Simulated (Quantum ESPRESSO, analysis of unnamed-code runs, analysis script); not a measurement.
## Li2O (Fm-3m):V_O, transition levels from a 81-atom cell (Quantum ESPRESSO)

At which Fermi levels does V_O in Li2O (Fm-3m) change its charge? Model: a cell of 81 host atoms with 1 O taken out.

Calculated with Quantum ESPRESSO 7.5; Quantum ESPRESSO plane-wave DFT, PBEsol, GBRV 1.5 PBEsol potentials.

## (1) Starting point

The cell holds 80 atoms: 54 Li and 26 O. Cell: a = 9.719 Å, b = 9.719 Å, c = 9.719 Å, α = 60.0°, β = 60.0°, γ = 60.0°. It derives from Li2O (space group Fm-3m). Nearest the centre at fractional (0.667, 0.333, 0.667): Li31 at 1.98 Å, Li44 at 1.98 Å, Li68 at 1.98 Å, Li34 at 1.98 Å, Li62 at 1.98 Å, Li58 at 1.98 Å, Li40 at 1.98 Å, Li71 at 1.98 Å.

Coordinates:

```
CELL_PARAMETERS angstrom
0.00000 6.87259 6.87259
6.87259 0.00000 6.87259
6.87259 6.87259 0.00000
ATOMIC_POSITIONS crystal
Li 0.25000 0.25000 0.25000
Li 0.08333 0.08333 0.08333
O 0.00000 0.00000 0.00000
Li 0.25000 0.25000 0.58333
Li 0.08333 0.08333 0.41667
O 0.00000 0.00000 0.33333
Li 0.25000 0.25000 0.91667
Li 0.08333 0.08333 0.75000
O 0.00000 0.00000 0.66667
Li 0.25000 0.58333 0.25000
Li 0.08333 0.41667 0.08333
O 0.00000 0.33333 0.00000
Li 0.25000 0.58333 0.58333
Li 0.08333 0.41667 0.41667
O 0.00000 0.33333 0.33333
Li 0.25000 0.58333 0.91667
Li 0.08333 0.41667 0.75000
O 0.00000 0.33333 0.66667
Li 0.25000 0.91667 0.25000
Li 0.08333 0.75000 0.08333
O 0.00000 0.66667 0.00000
Li 0.25000 0.91667 0.58333
Li 0.08333 0.75000 0.41667
O 0.00000 0.66667 0.33333
Li 0.25000 0.91667 0.91667
Li 0.08333 0.75000 0.75000
O 0.00000 0.66667 0.66667
Li 0.58333 0.25000 0.25000
Li 0.41667 0.08333 0.08333
O 0.33333 0.00000 0.00000
Li 0.58333 0.25000 0.58333
Li 0.41667 0.08333 0.41667
O 0.33333 0.00000 0.33333
Li 0.58333 0.25000 0.91667
Li 0.41667 0.08333 0.75000
O 0.33333 0.00000 0.66667
Li 0.58333 0.58333 0.25000
Li 0.41667 0.41667 0.08333
O 0.33333 0.33333 0.00000
Li 0.58333 0.58333 0.58333
Li 0.41667 0.41667 0.41667
O 0.33333 0.33333 0.33333
Li 0.58333 0.58333 0.91667
Li 0.41667 0.41667 0.75000
O 0.33333 0.33333 0.66667
Li 0.58333 0.91667 0.25000
Li 0.41667 0.75000 0.08333
O 0.33333 0.66667 0.00000
Li 0.58333 0.91667 0.58333
Li 0.41667 0.75000 0.41667
O 0.33333 0.66667 0.33333
Li 0.58333 0.91667 0.91667
Li 0.41667 0.75000 0.75000
O 0.33333 0.66667 0.66667
Li 0.91667 0.25000 0.25000
Li 0.75000 0.08333 0.08333
O 0.66667 0.00000 0.00000
Li 0.91667 0.25000 0.58333
Li 0.75000 0.08333 0.41667
O 0.66667 0.00000 0.33333
Li 0.91667 0.25000 0.91667
Li 0.75000 0.08333 0.75000
O 0.66667 0.00000 0.66667
Li 0.91667 0.58333 0.25000
Li 0.75000 0.41667 0.08333
O 0.66667 0.33333 0.00000
Li 0.91667 0.58333 0.58333
Li 0.75000 0.41667 0.41667
O 0.66667 0.33333 0.33333
Li 0.91667 0.58333 0.91667
Li 0.75000 0.41667 0.75000
Li 0.91667 0.91667 0.25000
Li 0.75000 0.75000 0.08333
O 0.66667 0.66667 0.00000
Li 0.91667 0.91667 0.58333
Li 0.75000 0.75000 0.41667
O 0.66667 0.66667 0.33333
Li 0.91667 0.91667 0.91667
Li 0.75000 0.75000 0.75000
O 0.66667 0.66667 0.66667
```

Screening for the image-charge correction: ε∞ = 2.94, ε0 = 7.43, from a response run on this crystal (DFPT, PBEsol, ph.x of Quantum ESPRESSO) at that run's own cell.

The cell's shortest repeat is 9.7 Å.

## (2) Quantum ESPRESSO: the charge states

Each charge needs its own total energy at its own relaxed structure. These runs start from structures relaxed at a lower cutoff in the same cell. A uniform background keeps charged cells neutral.

Method: Quantum ESPRESSO plane-wave DFT, PBEsol, GBRV 1.5 PBEsol potentials. One state in full; the table below says how the others differ.

Contents of pw.in:

```
&CONTROL
  calculation = 'relax'
  prefix = 'pwscf'
  outdir = './tmp'
  pseudo_dir = './pseudo'
  tprnfor = .true.
  disk_io = 'low'
  nstep = 70
  forc_conv_thr = 0.00097
  etot_conv_thr = 0.0001
/
&SYSTEM
  ibrav = 0
  nat = 80
  ntyp = 2
  ecutwfc = 40
  ecutrho = 324
  nbnd = 162
  occupations = 'fixed'
  tot_charge = 2
  nosym = .true.
/
&ELECTRONS
  conv_thr = 8d-08
  electron_maxstep = 100
  mixing_beta = 0.5
/
&IONS
  ion_dynamics = 'bfgs'
/
ATOMIC_SPECIES
Li     6.9400 li_pbesol_v1.4.uspp.F.UPF
O     15.9990 o_pbesol_v1.2.uspp.F.UPF
CELL_PARAMETERS angstrom
   0.0000000000    6.8725859232    6.8725859232
   6.8725859232    0.0000000000    6.8725859232
   6.8725859232    6.8725859232    0.0000000000
ATOMIC_POSITIONS crystal
Li     0.2510659128    0.2487971244    0.2507956113
Li     0.0847445358    0.0797395217    0.0847375440
[... 28 atom lines left out ...]
Li     0.5702880982    0.2363469923    0.5697993683
[... 2 atom lines left out ...]
Li     0.5700134387    0.2374167674    0.9563122822
[... 5 atom lines left out ...]
Li     0.5704808133    0.6226766628    0.5700029375
[... 3 atom lines left out ...]
Li     0.3767241539    0.4297098066    0.7638629152
O      0.3357184462    0.3330503604    0.6667437848
[... 8 atom lines left out ...]
O      0.3356330772    0.6644039449    0.6667858906
[... 2 atom lines left out ...]
O      0.6670572675    0.0024501513   -0.0023616445
Li     0.9580326052    0.2362552810    0.5699208495
[... 3 atom lines left out ...]
Li     0.7640244662    0.0439407085    0.7627367170
[... 5 atom lines left out ...]
Li     0.7642117080    0.4298727675    0.3769501271
O      0.6670751558    0.3332610080    0.3355288185
[... 1 atom line left out ...]
Li     0.7641745047    0.4306663843    0.7638451546
[... 8 atom lines left out ...]
O      0.6671665551    0.6646503572    0.6668118334
K_POINTS crystal
1
0.25 0.25 0.25 1.0
```

Contents of pp_potential.in:

```
&INPUTPP
  prefix = 'pwscf'
  outdir = './tmp'
  filplot = 'potential.dat'
  plot_num = 11
/
&PLOT
  nfile = 1
  filepp(1) = 'potential.dat'
  iflag = 3
  output_format = 6
  fileout = 'potential.cube'
/
```

Run with:

```console
$ OMP_NUM_THREADS=1 mpirun -n 4 pw.x -in pw.in > pw.out
$ OMP_NUM_THREADS=1 mpirun -n 4 pp.x -in pp_potential.in > pp_potential.out
```

Log:

```text
[shortened: banners, details of potentials and solvers, and blank lines are left out]
     one sub-group per band group will be used
     scalapack distributed-memory algorithm (size of sub-group:  2*  2 procs)
     bravais-lattice index     =            0
     lattice parameter (alat)  =      18.3668  a.u.
     unit-cell volume          =    4381.1400 (a.u.)^3
     number of atoms/cell      =           80
     number of atomic types    =            2
     number of electrons       =       316.00
     number of Kohn-Sham states=          162
     kinetic-energy cutoff     =      40.0000  Ry
     charge density cutoff     =     324.0000  Ry
     scf convergence threshold =      8.0E-08
     mixing beta               =       0.5000
     number of iterations used =            8  plain     mixing
     energy convergence thresh.=      1.0E-04
     force convergence thresh. =      9.7E-04
     Exchange-correlation= SLA  PW   PSX  PSC
                           (   1   4  10   8   0   0   0)
     nstep                     =           70
     crystal axes: (cart. coord. in units of alat)
               a(1) = (   0.000000   0.707107   0.707107 )
               a(2) = (   0.707107   0.000000   0.707107 )
               a(3) = (   0.707107   0.707107   0.000000 )
     PseudoPot. # 1 for Li read from file:
     li_pbesol_v1.4.uspp.F.UPF
     Pseudo is Ultrasoft, Zval =  3.0
     PseudoPot. # 2 for O  read from file:
     o_pbesol_v1.2.uspp.F.UPF
     Pseudo is Ultrasoft + core correction, Zval =  6.0
[...]
atomic species   valence    mass     pseudopotential
     Li                3.00     6.94000     Li( 1.00)
     O                 6.00    15.99900     O ( 1.00)
     No symmetry found
     site n.     atom                  positions (alat units)
         1        Li     tau(   1) = (   0.3532654   0.3548697   0.3534565  )
[...]
number of k points=     1
                       cart. coord. in units 2pi/alat
        k(    1) = (   0.1767767   0.1767767   0.1767767), wk =   2.0000000
     Dense  grid:   431263 G-vectors     FFT dimensions: ( 108, 108, 108)
     Smooth grid:   149509 G-vectors     FFT dimensions: (  75,  75,  75)
     starting charge     293.6563, renormalised to     316.0000
     Self-consistent Calculation
     iteration #  1     ecut=    40.00 Ry     beta= 0.50
     total energy              =   -1621.54826104 Ry
     estimated scf accuracy    <       2.49793121 Ry
     iteration #  2     ecut=    40.00 Ry     beta= 0.50
[...]
total energy              =   -1621.47225332 Ry
     estimated scf accuracy    <       0.00000114 Ry
     iteration # 11     ecut=    40.00 Ry     beta= 0.50
[...]
k = 0.1768 0.1768 0.1768 ( 18717 PWs)   bands (ev):
   -39.6474 -39.6300 -39.6245 -39.6198 -39.6093 -39.6035 -39.5997 -39.5847
[...]
highest occupied, lowest unoccupied level (ev):     2.7184    5.3965
!    total energy              =   -1621.47225353 Ry
     estimated scf accuracy    <       0.00000001 Ry
[...]
convergence has been achieved in  11 iterations
     Forces acting on atoms (cartesian axes, Ry/au):
     atom    1 type  1   force =     0.00016871   -0.00046978    0.00007258
[...]
Total force =     0.005190     Total SCF correction =     0.000166
[...]
bfgs converged in   1 scf cycles and   0 bfgs steps
[...]
End of BFGS Geometry Optimization
     Final energy             =   -1621.4722535274 Ry
[...]
ATOMIC_POSITIONS (crystal)
Li               0.2510659128        0.2487971244        0.2507956113
[...]
JOB DONE.
```

Wall time 70 s (4 MPI ranks of Arm Neoverse V2, shared host); peak memory 1.5 GiB; 4.6 min of CPU time.

The runs, on 4 MPI ranks of Arm Neoverse V2, shared host:

```
charge  moment held (μB)                k-points  occupations    outcome  force calls  largest force component (eV/Å)     time
    +2           no spin  one point at (¼, ¼, ¼)        fixed  converged            1                           0.024     70 s
     0           no spin  one point at (¼, ¼, ¼)        fixed  converged            2                           0.022     96 s
    +1                 1  one point at (¼, ¼, ¼)        fixed  converged            1                           0.022  2.7 min
```

## (3) Corrections and levels

A charged cell interacts with its periodic copies and the background. The energy of a point charge, screened by the host's static dielectric constant, removes the leading part. The potential at far atoms (Gaussian weight of 0.7 Å), less the host's and less the model's, gives a shift, which enters times the charge.

The host is the defect-free supercell at the same k-points; band edges come from the unit cell, dense mesh. Chemical potentials: Li (bcc) and O (O2 molecule), in the same program.

Quantum ESPRESSO, by state, in eV:

```
charge  moment (μB)  energy over the host, electrons at the valence top  point-charge term  shift at far sites  its spread  correction
    +2            0                                             438.406              1.294              -0.207       0.076       0.878
     0            0                                             443.056              0.000              -0.142       0.024       0.000
    +1            1                                             440.353              0.323              -0.154       0.042       0.169
```

Potentials at atomic sites for charge +2, some of the atoms:

```
atom  distance from the model charge, at the starting site (Å)  potential less the host's (eV)  point-charge model (eV)
Li40                                                     2.296                          -0.418                   -0.462
Li31                                                     2.303                          -0.426                   -0.457
 O45                                                     3.218                          -0.160                   -0.045
 O80                                                     3.223                          -0.159                   -0.043
Li41                                                     3.847                          -0.097                    0.104
Li35                                                     3.849                          -0.096                    0.105
Li56                                                     3.851                          -0.092                    0.105
 Li7                                                     3.854                          -0.097                    0.106
Li75                                                     3.856                          -0.099                    0.106
 O30                                                     4.598                          -0.154                    0.219
Li17                                                     4.989                           0.036                    0.180
Li79                                                     4.993                           0.040                    0.181
 Li1                                                     4.994                           0.044                    0.180
 O36                                                     5.609                           0.007                    0.218
Li32                                                     5.948                           0.088                    0.226
Li19                                                     5.958                          -0.057                    0.267
```

Levels between the charges obtained, the lowest state of each, in eV from the valence top:

```
  level  corrected  uncorrected
(+2/+1)      1.238        1.947
 (+1/0)      2.533        2.702
```

Limit set by the element alone; other compounds of these elements are not counted. Chemical potentials from the elements' reference states: Li 0.00 eV, O -5.64 eV. Formation energy by charge state (Li-rich; gap 4.89 eV):

```
charge  at valence top (eV)  at conduction bottom (eV)  correction included (eV)
    +2                -2.80                       6.98                      0.88
    +1                -1.57                       3.32                      0.17
     0                 0.97                       0.97                      0.00
```

(Fermi level (eV), lowest formation energy (eV)): (0.00, -2.80), (0.44, -1.92), (0.89, -1.03), (1.33, -0.23), (1.78, 0.21), (2.22, 0.65), (2.67, 0.97), (3.11, 0.97), (3.56, 0.97), (4.00, 0.97), (4.45, 0.97), (4.89, 0.97)

Limit set by the element alone; other compounds of these elements are not counted. Chemical potentials from the elements' reference states: O 0.00 eV, Li -2.82 eV. Formation energy by charge state (O-rich; gap 4.89 eV):

```
charge  at valence top (eV)  at conduction bottom (eV)  correction included (eV)
    +2                 2.84                      12.62                      0.88
    +1                 4.07                       8.96                      0.17
     0                 6.61                       6.61                      0.00
```

```json
{"Fermi level (eV)": "0.00", "lowest formation energy (eV)": "2.84"}
{"Fermi level (eV)": "0.44", "lowest formation energy (eV)": "3.72"}
{"Fermi level (eV)": "0.89", "lowest formation energy (eV)": "4.61"}
{"Fermi level (eV)": "1.33", "lowest formation energy (eV)": "5.41"}
{"Fermi level (eV)": "1.78", "lowest formation energy (eV)": "5.85"}
{"Fermi level (eV)": "2.22", "lowest formation energy (eV)": "6.29"}
{"Fermi level (eV)": "2.67", "lowest formation energy (eV)": "6.61"}
{"Fermi level (eV)": "3.11", "lowest formation energy (eV)": "6.61"}
{"Fermi level (eV)": "3.56", "lowest formation energy (eV)": "6.61"}
{"Fermi level (eV)": "4.00", "lowest formation energy (eV)": "6.61"}
{"Fermi level (eV)": "4.45", "lowest formation energy (eV)": "6.61"}
{"Fermi level (eV)": "4.89", "lowest formation energy (eV)": "6.61"}
```

## (4) Summary of results

```
gap of the host                                                                                            : 4.89 eV
level (plus 2/plus 1)                                                                                      : 1.24 eV above the valence top
level (plus 1/0)                                                                                           : 2.53 eV above the valence top
formation energy at charge plus 2, Fermi level at the valence top, the exchanged atoms from their elements : 2.84 eV
formation energy at charge plus 1, Fermi level at the valence top, the exchanged atoms from their elements : 4.07 eV
formation energy at charge 0, Fermi level at the valence top, the exchanged atoms from their elements      : 6.61 eV
```

In words: With Quantum ESPRESSO, V_O has (+2/+1) at 1.24 and (+1/0) at 2.53 eV above the valence top, in a gap of 4.89 eV (charges 0 to +2 were run). The largest correction, 0.878 eV at charge +2, is 1.294 eV from the point charge and -0.415 eV from the shift. The potential shift scatters over the far sites; times the charge that is up to 0.15 eV, a measure of how far the corrections hold. Under Li-rich conditions the lowest formation energy of the charges run is negative for Fermi levels from 0.00 to 1.57 eV. The elemental reference is the O2 molecule, taken at 0 K, with no correction of the binding and no zero-point energy. Limits: one k-point off the zone centre stands for the whole zone; PBEsol makes the gap too small and tends to spread out bound carriers.

[Logs are printed without paths, hosts, clocks, repeated set-up lines and the standing remarks that a program may print on its own settings, such as how far it seeks lower states.]

[Hosts, paths, dates, database ids (printed as entryN), source tags and the programs' standing remarks are cut or masked in the printed files.]

[Where a table of states has a column of steps, it counts the stored structures, which are thinned; the runs took as many ionic steps or more.]

[For some hosts the program warned that the k-mesh of the response run may be too coarse for force constants and the static dielectric constant; such warnings are not shown here.]
